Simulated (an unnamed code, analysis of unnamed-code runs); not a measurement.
# Zn_Mg in MgO (Fm-3m), charge 0, part 2 of 2

Wanted: the geometry of Zn_Mg at charge 0 in MgO (Fm-3m), and the states that it brings. We take a cell of 54 host atoms with 1 Mg taken out and 1 Zn put in.

unnamed code; plane-wave PAW DFT, PBEsol; relaxation and single points of a defect supercell.

So far: The starting structure; Relaxing the atoms, PBEsol.

## (3) Single point

Level of this step: plane-wave PAW DFT, PBEsol; single point of a neutral defect supercell on the structure relaxed with PBEsol; PAW set soft_1 (unnamed code).

Defect states can disperse in a cell of this size, so the energy is taken again at a 2×2×2 shifted mesh, on the relaxed structure. This run also reports how far each state near the gap is spread.

The sampling is now a 2×2×2 shifted mesh.

File q0.point/input.yaml:

```yaml
crystal:
  checkpoint: "../q0.relax_smeared.run"
  host: checkpoint
basis:
  ecutwfc: 420
  xc_grid: 2
hamiltonian:
  xc: pbesol
  pseudopotentials: { kind: paw, paw: { folder: soft_1 }, xc_functional: pbe }
kpoints:
  mp_grid: { grid: [2, 2, 2], shift: [0.5, 0.5, 0.5] }
scf:
  occupations: { method: fermi_dirac, width: 0.01 }
  max_iter: 60
output:
  forces: true
  eigenvalues: true
  charged_corrections:
    epsilon: 3.24
    static_epsilon: 10.37
    defect_position: [0.666667, 0.666667, 0.333333]
  eigenstates: { localisation: true }
  populations: true
  band_densities: [{ bands: [v1, v1] }, { bands: [c1, c1] }]
  write_density: true
  write_potential: true
  volumetric_format: npy
checkpoint:
  read: "../q0.relax_smeared.run"
  write: "../q0.point.run"
  compress: false
  write_wavefunctions: false
  write_every: 100000
```

Started as:

```console
$ dft run input.yaml --threads 4 --pin off --max-ram 7536MiB --backend cpu --events-out ev --progress --plain --runs-dir out
```

Numbers of over 12 decimals in the logs are rounded to 6 here.

The log of the run:

```text
[...]
Warning: the atoms were moved onto the symmetric positions of the space group found under crystal.symmetry.tolerance 1.0e-5 (fractional; [...]
Warning: crystal.symmetry: narrowed to the stabiliser of the k-point mesh — unitary ops 48 → 12; [...]
Warning: checkpoint.read: the run can stay near the saved state's solution: 40 site(s) moved relative to the saved geometry (max |Δs| = 5.693e-6 fractional); [...]
crystal.checkpoint: the structure is that of <dir>, a `relax` run, at its step 5: its result, under pbesol at a charge of 0 e; 54 atoms read, 0 with a starting moment; crystal.structure_sha256 for this input is
[...]
Crystal: 54 atoms, lattice volume = 505.423 Å³
Basis set: ecut = 420 eV, 9841 PW (Γ), exchange–correlation on 120×120×120 points (8 copies of the dense FFT grid, shifted against one another)
Bands: 271, of which v1, the nominal top of the filled ones, is band 217 counted from 1 (216 counted from 0)
Symmetry: 12 space group operations
k-points: 2 of 8
[...]
iter 1 solved again at ethr=2.84e-5 eV; its pass at ethr=3.10e-3 eV (dr2=1.23e-1 eV) is discarded
[...]
SCF iter   7: F=-68214.686814 eV  HF=-68214.686814 eV  |F-HF|=7.71e-10  |Δ(HF+E_count)|=   1.33e-7  Δρ=2.84e-6  dr2=1.49e-8  ethr=2.30e-11  ⟨swp⟩=11.5  Hψ=3683  notcnv=0
SCF 1 converged in 7 iterations: F = -68214.686814 eV  dr2 = 1.49e-8
[...]
SCF converged after 7 iterations
Free energy (F): -68214.686814 eV
[...]
Internal energy: -68214.686814 eV  (E = F + TS)
E sigma→0 (E₀):  -68214.686814 eV
Fermi energy:    10.461177 eV
[...]
--- Forces (eV/Å), atoms counted from 1 ---
  atom   1  Mg    -0.00008049    -0.00008049     0.01355341
  atom   2  O     -0.00434632    -0.00434632    -0.00002215
  [... 6 atoms left out ...]
  atom   9  Mg     0.00283647    -0.00283647     0.00000000
  [... 3 atoms left out ...]
  atom  13  Mg     0.00283647     0.00000000    -0.00283647
  [... 1 atom left out ...]
  atom  15  Mg     0.00001564    -0.00296488    -0.00296488
  [... 12 atoms left out ...]
  atom  28  O     -0.00031963    -0.00031963     0.01206928
  [... 3 atoms left out ...]
  atom  32  O     -0.00031963     0.01206928    -0.00031963
  [... 1 atom left out ...]
  atom  34  O     -0.01206928     0.00031963     0.00031963
  [... 9 atoms left out ...]
  atom  44  O      0.01206928    -0.00031963    -0.00031963
  [... 1 atom left out ...]
  atom  46  O      0.00031963    -0.01206928     0.00031963
  [... 3 atoms left out ...]
  atom  50  O      0.00031963     0.00031963    -0.01206928
  atom  51  Zn     0.00000000     0.00000000    -0.00000000
  [... 3 atoms left out ...]
  max |Σ_I F_I| component: 4.77e-18 eV/Å
--- Band table (eV) ---
[...]
--- Löwdin populations: 54 sites ---
  site symbol       q [e]
     0     Mg      8.4708
     1      O      7.3789
  [... 6 atoms left out ...]
     8     Mg      8.4714
  [... 3 atoms left out ...]
    12     Mg      8.4714
  [... 1 atom left out ...]
    14     Mg      8.4714
  [... 12 atoms left out ...]
    27      O      7.3591
  [... 3 atoms left out ...]
    31      O      7.3591
  [... 1 atom left out ...]
    33      O      7.3591
  [... 9 atoms left out ...]
    43      O      7.3591
  [... 1 atom left out ...]
    45      O      7.3591
  [... 3 atoms left out ...]
    49      O      7.3591
    50     Zn     10.5884
  [... 3 atoms left out ...]
  spilling = 0.009310 (of n_electrons = 434.000000)
--- Band densities, each state counted as filled ---
  window                                       electrons  max residual (eV)  cut levels
  bands: [v1, v1]                               2.000000            2.8e-10           1
  bands: [c1, c1]                               2.000000             1.1e-4           0
```

It took 16 s on 4 threads of Arm Neoverse V1, shared host; peak memory 1.6 GiB; 61 s of CPU time.

In the SCF lines HF is the Harris–Foulkes energy and dr2 the Hartree energy of the density residual, in eV; the loop may stop once dr2 is under the threshold and the program's other checks hold. Hψ counts applications of the Hamiltonian.

Under PBEsol at a 2×2×2 shifted mesh the largest force component on this structure is 0.01 eV/Å.

From eigenstates.tsv, first k-point; energies on the run's zero. The participation number counts the atoms that a state is spread over, of 54; bands count from 0.

```
spin  band  energy (eV)  occupation  participation  largest share on  share
both   211        7.603        2.00           28.9                O8   0.05
both   212        7.603        2.00           28.9               O30   0.05
both   213        7.885        2.00           30.2               O28   0.05
both   214        7.885        2.00           30.2               O34   0.05
both   215        8.036        2.00           10.9               O32   0.17
both   216        8.036        2.00           10.9              Zn51   0.14
both   217       12.860        0.00           45.2              Zn51   0.07
both   218       14.637        0.00           25.0              Zn51   0.14
both   219       15.235        0.00           37.8              Zn51   0.09
both   220       15.602        0.00           46.4               O32   0.04
both   221       15.602        0.00           46.4               O34   0.04
```

Under PBEsol at the first k-point of a 2×2×2 shifted mesh, the highest filled state is spread over 11 of 54 atoms, and the lowest empty one, 4.82 eV above it, is spread over 45 of 54 atoms.

Valence electrons by atom (Löwdin), nearest atoms first, with the excess over far atoms of the same element, which can also hold differences between inequivalent host sites (the log counts sites from 0):

```
atom  distance from the centre (Å)  electrons  excess
Zn51                          0.01     10.588       -
 O46                          2.13      7.359  -0.020
 O44                          2.13      7.359  -0.020
 O50                          2.13      7.359  -0.020
 O28                          2.13      7.359  -0.020
 O34                          2.13      7.359  -0.020
 O32                          2.14      7.359  -0.020
 Mg9                          2.97      8.471   0.000
```

Smooth density of the highest filled band in the ac plane at fractional y = 0.667, through the centre, with atoms of Mg and Zn within 0.45 Å of it.

Ten steps, logarithmic in the rise over the least value, from '0' (0.0 Å⁻³) to '9' (1.0 Å⁻³), each cell a mean:
```
0000000000000000000000000
0000000000000000000000000
0000000000000000000000000
0000000000000000000000000
0000000000000000000000000
0000000000000000000000000
0000000000000000000000000
0000000000000000000000000
0000000000000000000000000
0000000000000000000000000
0000000000000000000000000
0000000000000000000000000
0000000000000000000000000
0000000000000001100000000
0000000000000015750000000
0000000000000006994000000
0000000000000002786000000
0000000000000000243000000
0000000000000000000000000
0000000000000000000000000
0000000000000000000000000
0000000000000000000000000
0000000000000000000000000
0000000000000000000000000
```
Columns run along a (8.9 Å), rows up along c (8.9 Å). Atoms in or near the plane, at fractional coordinates: Mg at (0.00, 0.00), Mg at (0.00, 0.33), Mg at (0.00, 0.67), Mg at (0.33, 0.00), Mg at (0.33, 0.33), Mg at (0.33, 0.67), Mg at (0.67, 0.00), Zn at (0.67, 0.33), Mg at (0.67, 0.67).

Smooth density of the lowest empty band in the ac plane at fractional y = 0.667, through the centre, with atoms of Mg and Zn within 0.45 Å of it.

Ten steps, logarithmic in the rise over the least value, from '0' (0.13 × 1e-2 Å⁻³) to '9' (6.77 × 1e-2 Å⁻³), each cell a mean:
```
2001111011022221121222221
0001101100021111101222221
1111100111222111112222112
1111111111222211111222211
1100111111112222211112221
1100111012212221111112211
0011110011222220101112100
2011110131222321321222201
1001122121133332121222210
0012112211233333221222221
2122212223344444433332222
2112222223345666554333222
2111222233345777765333322
2211122123346788887533322
1111121112346786778754311
3111121131245787997865322
2112111022134678887875431
1112111111233468877875432
2222111222233346788875433
2222211122233334567765433
2211222222222333455554433
2211221112222332333333332
1121110001222221123323311
3112110121122221321333212
```
Columns run along a (8.9 Å), rows up along c (8.9 Å). Atoms in or near the plane, at fractional coordinates: Mg at (0.00, 0.00), Mg at (0.00, 0.33), Mg at (0.00, 0.67), Mg at (0.33, 0.00), Mg at (0.33, 0.33), Mg at (0.33, 0.67), Mg at (0.67, 0.00), Zn at (0.67, 0.33), Mg at (0.67, 0.67).

Valence density in the ac plane at fractional y = 0.667, through the centre, with atoms of Mg and Zn within 0.45 Å of it. It is the smooth field of the valence electrons, not physical close to the nuclei.

Values in e/Å³, 13 rows by 16 columns, each cell a mean:
```
10  2  0  0  1  9  4  0  0  0  6  8  0  0  0  2
 0  0  0  0  0  0  0  0  0  0  0  0  0  0  0  0
 0  0  0  0  0  0  0  0  0  0  0  0  0  0  0  0
 5  0  0  0  4  8  1  0  0  1  9  2  0  0  0  7
16  2  0  0  2 17  5  0  0  1 13 11  0  0  0  7
 1  0  0  0  0  1  1  0  0  0  0  1  0  0  0  0
 0  0  0  0  0  0  0  0  0  0  0  0  0  0  0  0
 1  0  0  0  2  2  0  0  0  1  3  1  0  0  0  3
17  1  0  0  4 20  4  0  0  2 22 12  1  0  0 11
 4  1  0  0  0  3  2  0  0  0  2  3  1  0  0  1
 0  0  0  0  0  0  0  0  0  0  0  0  0  0  0  0
 0  0  0  0  1  0  0  0  0  0  1  0  0  0  0  1
12  1  0  0  5 16  2  0  0  2 16  6  0  0  0 11
```
Columns run along a (8.9 Å), rows up along c (8.9 Å). Atoms in or near the plane, at fractional coordinates: Mg at (0.00, 0.00), Mg at (0.00, 0.33), Mg at (0.00, 0.67), Mg at (0.33, 0.00), Mg at (0.33, 0.33), Mg at (0.33, 0.67), Mg at (0.67, 0.00), Zn at (0.67, 0.33), Mg at (0.67, 0.67).

From the caveats of place-levels on the PBEsol run of this state at a 2×2×2 shifted mesh, each cut to its opening words:

- charge 0: its alignment with the host at atomic sites is doubtful: the cell is too small to show whether the defect's potential has decayed: take a larger one

## (4) Results

| Item | Value |
| --- | --- |
| charge | 0 |
| total moment | none, the run has no spin polarisation |
| energy gained in the first finished relaxation of this state as set up | 0.77 eV, from the randomly displaced start |
| largest displacement from the ideal sites | 0.02 Å |
| neighbours of Zn51 | O 2.13, O 2.13, O 2.13, O 2.13, O 2.13, O 2.13 Å |
| move of Zn51 off its site | 0.00 Å |
| highest filled state at the first k-point | spread over 11 of 54 atoms |
| lowest empty state at the first k-point | 4.82 eV above it, spread over 45 of 54 atoms |

In words: At charge 0 the cell relaxes by 0.77 eV from its start (a figure that depends in part on that start) in its first finished relaxation; after the last one (PBEsol) atoms stand up to 0.02 Å from the ideal sites; at the first k-point the highest filled state is spread over 11 of 54 atoms and the lowest empty one lies 4.82 eV above it. place-levels (PBEsol) holds charge 0 at 0 μB, and puts (+1/0) at 0.00 eV (with band filling) above the valence top, with a gap of 4.62 eV. The energy fell by 0.771 eV from the randomly displaced start; against the sites as typed, O50 ends farthest off, by 0.02 Å, once the mean shift is taken out. What this leaves open: the images are only 8.9 Å apart; PBEsol makes the gap too small and tends to spread out bound carriers.

[Logs are printed without paths, hosts, clocks, repeated set-up lines and the standing remarks that a program may print on its own settings, such as how far it seeks lower states.]

[Hosts, paths, dates, database ids (printed as entryN), source tags and the programs' standing remarks are cut or masked in the printed files.]

[A defect's name tells the site on which it was built; relaxed atoms can leave that site.]

[For some hosts the program warned that the k-mesh of the response run may be too coarse for force constants and the static dielectric constant; such warnings are not shown here.]
